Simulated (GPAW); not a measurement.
# Bands by layer and vacuum level of the (111) face of fcc Al (6-atom slab), part 2 of 3

How far below the vacuum do the levels of the (111) face of fcc Al (6-atom slab) lie, and where along the normal do they sit?

Measurements to set the runs against:
- Work function, clean Al(111): 4.24 eV (quoted literature experimental value). Quoted in “Microstructure, Corrosion and Mechanical Properties of TiC Particles/Al-5Mg Composite Fillers for Tungsten Arc Welding of 5083 Aluminum Alloy”, 2019, pmc:6766326.

GPAW 26.7.0; DFT, PBEsol, PAW datasets of GPAW, plane waves, scalar-relativistic.

So far, work function, upper face (eV): step 2 (relaxing the atoms) 4.20.

### 3. Layer-resolved bands, DOS and potential

The main run: bands along the zone's path, each state's share in the top and middle regions, the DOS and the planar potential.

run.py

```python
import json
import numpy as np
from ase import Atoms
from ase.parallel import paropen
from gpaw import GPAW, PW, FermiDirac, Mixer, MixerDif, setup_paths

setup_paths.insert(0, '.')
atoms = Atoms(['Al', 'Al', 'Al', 'Al', 'Al', 'Al'],
              cell=[[2.863782, 0.0, 0.0], [1.431891, 2.480108, 0.0], [0.0, 0.0, 25.691343]],
              scaled_positions=[[0.0, 0.0, 0.725368], [0.666667, 0.666667, 0.634558], [0.333333, 0.333333, 0.545507], [0.0, 0.0, 0.454493], [0.666667, 0.666667, 0.365442], [0.333333, 0.333333, 0.274633]],
              pbc=(True, True, True))
params = dict(mode=PW(420),
              xc='PBEsol',
              kpts={'size': (18, 18, 1), 'gamma': True},
              occupations=FermiDirac(0.05),
              nbands=-8,
              maxiter=200,
              txt='gs.txt',
              mixer=Mixer(0.05, 8, 80))
atoms.calc = calc = GPAW(**params)
atoms.get_potential_energy()
ef = calc.get_fermi_level()
nk, ns = len(calc.get_ibz_k_points()), calc.get_number_of_spins()
out = dict(free=atoms.get_potential_energy(force_consistent=True), ef=ef, nel=calc.get_number_of_electrons(), cell=atoms.cell[:], frac=atoms.get_scaled_positions(wrap=False),
           eig=[[calc.get_eigenvalues(k, s) for k in range(nk)] for s in range(ns)], forces=atoms.get_forces(apply_constraint=False))
out['v'] = calc.get_electrostatic_potential().mean(axis=(0, 1))
out['site_potential'] = calc.get_atomic_electrostatic_potentials()
dos = calc.dos(shift_fermi_level=False)
e = ef + np.arange(-30, 12, 0.05)
out['e'], out['dos'] = e - ef, dos.raw_dos(e, width=0.15)
kpts = [[-0.333333, 0.333333, 0.0], [-0.366667, 0.316667, 0.0], [-0.4, 0.3, 0.0], [-0.433333, 0.283333, 0.0], ..., [-0.35, 0.3, 0.0]]  # list cut here
bands = calc.fixed_density(kpts=kpts, symmetry='off', txt='bands.txt', convergence={'bands': -2})
out['band_e'] = [[bands.get_eigenvalues(k, s) for k in range(len(kpts))] for s in range(ns)]
bands.write('bands.gpw', mode='all')
with paropen('out.json', 'w') as f:
    json.dump(out, f, default=lambda a: a.tolist())
```

Launch:

```sh
$ gpaw-setup -f PBEsol Al > setup.log
$ OMP_NUM_THREADS=1 mpirun -n 2 gpaw python run.py > run.log
```

Numbers of over 12 decimals in the logs are rounded to 6 here.

What it wrote:

```text
__  _  _
 | _ |_)|_||  |
 |__||  | ||/\| - 26.7.0

units:  Angstrom and eV
cores:  2
OpenMP: True

Versions:

Paths:
        _gpaw.cpython-312-x86_64-linux-gnu.so

Git-hashes:

OMP_NUM_THREADS: 1

Environment variables:
  GPAW_CPUPY:          False
  GPAW_DEBUG:          False
  GPAW_MPI_BACKEND:    cgpaw
  GPAW_MPI_OPTIONS:    None
  GPAW_NO_C_EXTENSION: False
  GPAW_NO_GPU_MPI:     False
  GPAW_TRACE:          False
  GPAW_USE_GPUS:       False

Input parameters:
  mode=PW(ecut=420.0),
  kpts=MonkhorstPack(size=(18, 18, 1), gamma=True),
  maxiter=200,
  mixer=Pulay(name='pulay', nmaxold=8, beta=0.05, weight=80, sigma=0.015, g_ss=None),
  nbands=-8,
  occupations=Occupations(name='fermi-dirac', width=0.05, fixmagmom=False),
  xc=XC(name='PBEsol')

Diagonalizing LCAO Hamiltonian
Converting LCAO to pw mode

       Al

               Al

           Al

       Al

               Al

           Al

Atoms  # Å, Bohr magnetons
|   | symbol |        x |        y |         z |    initial magnetic moments |
|---|--------|----------|----------|-----------|-----------------------------|
| 0 |     Al | 0.000000 | 0.000000 | 18.635678 | ( 0.0000,  0.0000,  0.0000) |
| 1 |     Al | 2.863783 | 1.653406 | 16.302647 | ( 0.0000,  0.0000,  0.0000) |
| 2 |     Al | 1.431890 | 0.826702 | 14.014807 | ( 0.0000,  0.0000,  0.0000) |
| 3 |     Al | 0.000000 | 0.000000 | 11.676536 | ( 0.0000,  0.0000,  0.0000) |
| 4 |     Al | 2.863783 | 1.653406 |  9.388696 | ( 0.0000,  0.0000,  0.0000) |
| 5 |     Al | 1.431890 | 0.826702 |  7.055691 | ( 0.0000,  0.0000,  0.0000) |

Unit cell  # Å
| periodic |        x |        y |         z |   lengths |    angles |
|----------|----------|----------|-----------|-----------|-----------|
|      yes | 2.863782 | 0.000000 |  0.000000 |  2.863782 | 90.000000 |
|      yes | 1.431891 | 2.480108 |  0.000000 |  2.863782 | 90.000000 |
|      yes | 0.000000 | 0.000000 | 25.691343 | 25.691343 | 60.000000 |

Number of symmetries: 1
Symmetry operations  # r_c * U_cc + t_c -> r_c
|   | kind |            matrix            |
|---|------|------------------------------|
| 0 |  E   |  1, 0, 0,  0, 1, 0,  0, 0, 1 |

BZ-sampling:
  Number of BZ points: 324
  Number of IBZ points: 164

  Monkhorst-Pack size: [18, 18, 1]
  Monkhorst-Pack shift: [0.027778, 0.027778, 0.0]

K-points  # in reciprocal-cell coordinates
|     |                                coordinates |     weight |
|-----|--------------------------------------------|------------|
|   0 | ( -0.00000000,  -0.00000000,   0.00000000) | 0.00308642 |
|   1 | ( -0.00000000,   0.05555556,   0.00000000) | 0.00617284 |
|   2 | ( -0.00000000,   0.11111111,   0.00000000) | 0.00617284 |
|   3 | ( -0.00000000,   0.16666667,   0.00000000) | 0.00617284 |
|   4 | ( -0.00000000,   0.22222222,   0.00000000) | 0.00617284 |
|   5 | ( -0.00000000,   0.27777778,   0.00000000) | 0.00617284 |
|   6 | ( -0.00000000,   0.33333333,   0.00000000) | 0.00617284 |
|   7 | ( -0.00000000,   0.38888889,   0.00000000) | 0.00617284 |
|   8 | ( -0.00000000,   0.44444444,   0.00000000) | 0.00617284 |
|   9 | ( -0.00000000,   0.50000000,   0.00000000) | 0.00308642 |
| ... |                                            |            |
| 163 | (  0.50000000,   0.50000000,   0.00000000) | 0.00308642 |

Plane wave coefficients: 3601
Cutoff: 420.0 eV

Spin-components: 1 (collinear spins)
Bands:           17
Projectors:      30
Spin-degeneracy: 2
Datatype:        complex128

  Storage: CPU
  Wave functions: 160_633_408 bytes (80_316_704 per core)
  Projectors: 188_980_480 bytes (94_490_240 per core)

Parallelization:
  kpt:    2
  domain: 1
  band:   1

Density:
  Valence electrons: 18.0
  Components: 1
  Grid points: [ 14  14 125]
  Charge: 0.0  # |e|

Potential:
  Grid points: [ 14  14 125]

species:
  Al:
    name:    Aluminium
    Z:       13.0
    valence: 3
    core:    10
    charge:  0.0  # [|e|]
    compensation charges:
      type: gauss
      rc: 0.34  # [Å]
      lmax: 2
    cutoffs:
      filter: 1.91  # [Å]
      core: 2.36  # [Å]
    projectors
    | kind |    occ | energy [eV] | rcut [Å] |
    |------|--------|-------------|----------|
    |   3s |  2.000 |      -7.715 |    1.085 |
    |   3p |  1.000 |      -2.689 |    1.085 |
    |    s |        |      19.497 |    1.085 |
    |    p |        |      24.522 |    1.085 |
    |    d |        |       0.000 |    1.085 |

    Using partial waves for Al as LCAO basis

Reference energy: -39540.766361  # eV

eigensolver:
  PPCG
  Converge bands: occupied
  niter=2

density mixing:
  Pulay-Mixer
  Linear mixing parameters: 0.05
  Old densities: 8
  Fourier metric: weight=80, sigma=0.015

occupation numbers:
  Fermi-Dirac:
    width: 0.0500  # eV

poisson solver:
  ecut: 3360.0  # eV

xc functional:
  name: PBEsol with 2 nearest neighbor stencil

Initialization done in: 3.713 s

convergence criteria:
- Maximum [total energy] change in last 3 cyles: 0.0005 eV / valence electron
- Maximum integral of absolute [dens]ity change: 0.0001 electrons / valence electron
- Maximum integral of absolute [eigenst]ate change: 4e-08 eV^2 / valence electron
maximum number of iterations: 200

SCF iterations
|iter     |     time |      energy | eigst |  dens |
|---------|----------|-------------|-------|-------|
|iter:   1|          |  -23.884973 | -0.15 |       |
|iter:   2|          |  -23.761471 | -1.61 | -0.90 |
|iter:   3|          |  -23.727753 | -2.87 | -0.96 |
|iter:   4|          |  -23.666827 | -2.76 | -0.98 |
|iter:   5|          |  -23.647893 | -2.92 | -1.11 |
|iter:   6|          |  -23.669011 | -2.84 | -1.38 |
|iter:   7|          |  -23.668068 | -3.99 | -1.72 |
|iter:   8|          |  -23.643131 | -3.38 | -1.77 |
|iter:   9|          |  -23.641880 | -4.37 | -2.24 |
|iter:  10|          |  -23.641635c| -4.80 | -2.38 |
|iter:  11|          |  -23.641637c| -6.02 | -3.00 |
|iter:  12|          |  -23.641672c| -5.93 | -3.05 |
|iter:  13|          |  -23.641669c| -7.04 | -3.59 |
|iter:  14|          |  -23.641669c| -7.67c| -3.73 |
|iter:  15|          |  -23.641670c| -7.70c| -3.78 |
|iter:  16|          |  -23.641670c| -7.81c| -3.85 |
|iter:  17|          |  -23.641671c| -7.50c| -3.90 |
|iter:  18|          |  -23.641671c| -8.14c| -4.54c|

Converged in 18 steps
SCF loop duration: 113.689 s (6.316 s/step)
Energy contributions relative to reference atoms: (reference = -39540.766361)

Energy contributions:
  Kinetic:          21.213837
  Coulomb:         -11.082996
  Zero:             -0.033651
  External:          0.000000
  Xc:              -33.727294
  Entropy:          -0.023133
  Spinorbit:         0.000000
  ----------------------------
  Free energy:     -23.653238
  Extrapolated:    -23.641671

dipole moment: (-14.827400, -8.560603, -0.000047)  # |e|*Ang

Fermi level: 1.997
Eigenvalues  # (at kpt = [-0.000, -0.000, 0.000])
| band index |      eig [eV] | occ [0-2] |
|------------|---------------|-----------|
|          0 |        -8.968 |     2.000 |
|          1 |        -8.466 |     2.000 |
|          2 |        -7.589 |     2.000 |
|          3 |        -6.526 |     2.000 |
|          4 |        -5.087 |     2.000 |
|          5 |        -3.364 |     2.000 |
|          6 |        -1.668 |     2.000 |
|          7 |         0.460 |     2.000 |
|          8 |         2.568 |     0.000 |
|          9 |         4.465 |     0.000 |
|         10 |         5.591 |     0.000 |
|         11 |         6.637 |     0.000 |
|         12 |         6.744 |     0.000 |
|         13 |         8.836 |     0.000 |
|         14 |         8.959 |     0.000 |
|         15 |        11.654 |     0.000 |
|         16 |        11.755 |     0.000 |

No gap
No difference between direct/indirect transitions

Forces  # eV/Ang
|        x |        y |        z |
|----------|----------|----------|
|  0.00000 |  0.00000 | -0.00577 |  # Al   0
| -0.00000 | -0.00000 |  0.05298 |  # Al   1
|  0.00000 |  0.00000 | -0.08815 |  # Al   2
|  0.00000 |  0.00000 |  0.08811 |  # Al   3
| -0.00000 | -0.00000 | -0.05299 |  # Al   4
|  0.00000 |  0.00000 |  0.00603 |  # Al   5

Force computation time: 0.911  # s

timing:  # [seconds]
  Total:  147.699  # ━━━━━━━━━━━━━━━━━━━━━━━━━━━━━━━━━━━━━━━━━━━━━━━━━━━━━━━━
  Init:     3.205  # ━
  SCF:    113.689  # ━━━━━━━━━━━━━━━━━━━━━━━━━━━━━━━━━━━━━━━━━━━
  Forces:   0.911  # ╸

Max RSS: 401.043  # MiB
```

It took 2.5 min on 2 MPI ranks of Intel Xeon at 2.80GHz (Skylake/Cascade Lake), shared host.

This step gave:

| Item | Value |
| --- | --- |
| free energy | -23.65 eV |
| Fermi energy | 1.997 eV |
| work function, upper face | 4.136 eV |
| work function, lower face | 4.136 eV |
| DOS at the Fermi level | 2.816 states/eV/cell |

A(k,E), total over k along the path and E. Zero: Fermi level.

Values in eV⁻¹, 12 rows by 16 columns, each cell a mean:
```
2.01 2.48 2.53 0.47 0.44 0.93 0.79 0.88 0.77 0.45 1.58 1.03 1.23 1.64 1.87 2.05
1.14 2.18 1.83 0.82 0.23 0.23 0.42 0.32 0.16 0.60 1.37 1.49 1.27 0.95 1.58 1.19
2.28 2.64 1.20 0.30 0.82 0.28 0.16 0.19 0.60 0.64 1.07 1.54 1.06 1.21 2.36 2.19
2.67 2.78 0.68 0.52 0.29 0.89 0.92 0.94 0.59 0.21 1.11 1.45 1.49 1.39 1.13 2.78
3.73 1.43 0.69 0.69 0.32 0.17 0.27 0.21 0.17 0.69 0.60 1.56 1.20 1.24 1.69 3.20
3.34 0.94 0.59 0.50 0.82 0.40 0.19 0.24 0.75 0.53 0.73 1.51 1.62 1.63 2.11 3.41
1.62 0.87 0.66 0.72 0.33 0.80 0.97 0.94 0.47 0.61 0.51 1.26 2.22 2.30 2.44 2.51
0.88 1.06 0.73 0.43 0.82 0.28 0.24 0.24 0.57 0.63 0.66 0.85 2.37 2.74 2.71 0.53
0.28 1.27 0.74 0.72 0.37 0.92 0.87 0.93 0.66 0.45 0.70 1.00 2.10 2.00 0.56 0.15
0.09 1.03 0.98 0.63 0.67 0.24 0.36 0.28 0.36 0.77 0.74 1.16 0.72 0.27 0.14 0.08
0.05 0.56 1.14 0.80 0.60 0.83 0.50 0.67 0.85 0.57 0.95 1.23 0.20 0.10 0.07 0.05
0.04 0.13 1.19 0.84 0.71 0.31 0.68 0.50 0.39 0.81 1.04 0.74 0.07 0.06 0.04 0.04
```
Columns: k along the path (Å⁻¹) from 0 to 3.46; rows upwards: E (eV) from -7.7 to 1.19.

A(k,E), top over k along the path and E. Zero: Fermi level.

Ten even steps from '0' (0.01 eV⁻¹) to '9' (1.57 eV⁻¹), each cell a mean:
```
534563001210001210242121113334
434753100122222100032223555335
224541200000100000222323321321
234620120000000001223221111442
655520012000000012013331124655
345311001210001220013323454244
567201100122222100023323321255
774110200001110000111321112357
773120120000000001102332233347
941101011000000012012333333358
731101101200000120020333333558
332110200122222200110243355464
122120120001110001101145544741
021111011000000012011134467410
023111002200000120021126754100
002210200121112200111134431000
002211110012221001202221100000
001311021000000012011220000000
000221102100000121022210000000
000222110221112210212200000000
000032120012221001122100000000
000022212000000011122000000000
```
Columns: k along the path (Å⁻¹) from 0 to 3.46; rows upwards: E (eV) from -7.7 to 1.19.

A(k,E), middle over k along the path and E. Zero: Fermi level.

Ten even steps from '0' (0.01 eV⁻¹) to '9' (1.84 eV⁻¹), each cell a mean:
```
324443000110000110222121013123
323543000011111000021112345223
123351100000000000122212211411
123430010000000001122221001431
433530001000000011022221112433
234511001100000110012212332233
558301000011111000013122211255
766110100000000000112211011356
483010010000000001102322223346
761101011000000011001322233356
931101001100000110010333323439
521110100111111100100233344357
222110010001110001101144433572
121101011000000011001133235730
032111001100000110010124577300
012110100111111100111126852000
002111110001110000101122210000
002211010000000001011121000000
000211101100000010011120000000
000211100110001100111300000000
000121110001111001111200000000
000031111000000011112100000000
```
Columns: k along the path (Å⁻¹) from 0 to 3.46; rows upwards: E (eV) from -7.7 to 1.19.

(Part 2 of 3 ends here.)

[Logs are printed without paths, hosts, clocks, repeated set-up lines and the standing remarks that a program may print on its own settings, such as how far it seeks lower states.]

[Hosts, paths, dates, database ids (printed as entryN), source tags and the programs' standing remarks are cut or masked in the printed files.]

[Maps of the electrostatic potential energy from the unnamed code leave out the sawtooth potential of an applied field or a dipole correction, so their vacuum need not be flat; work functions include it.]
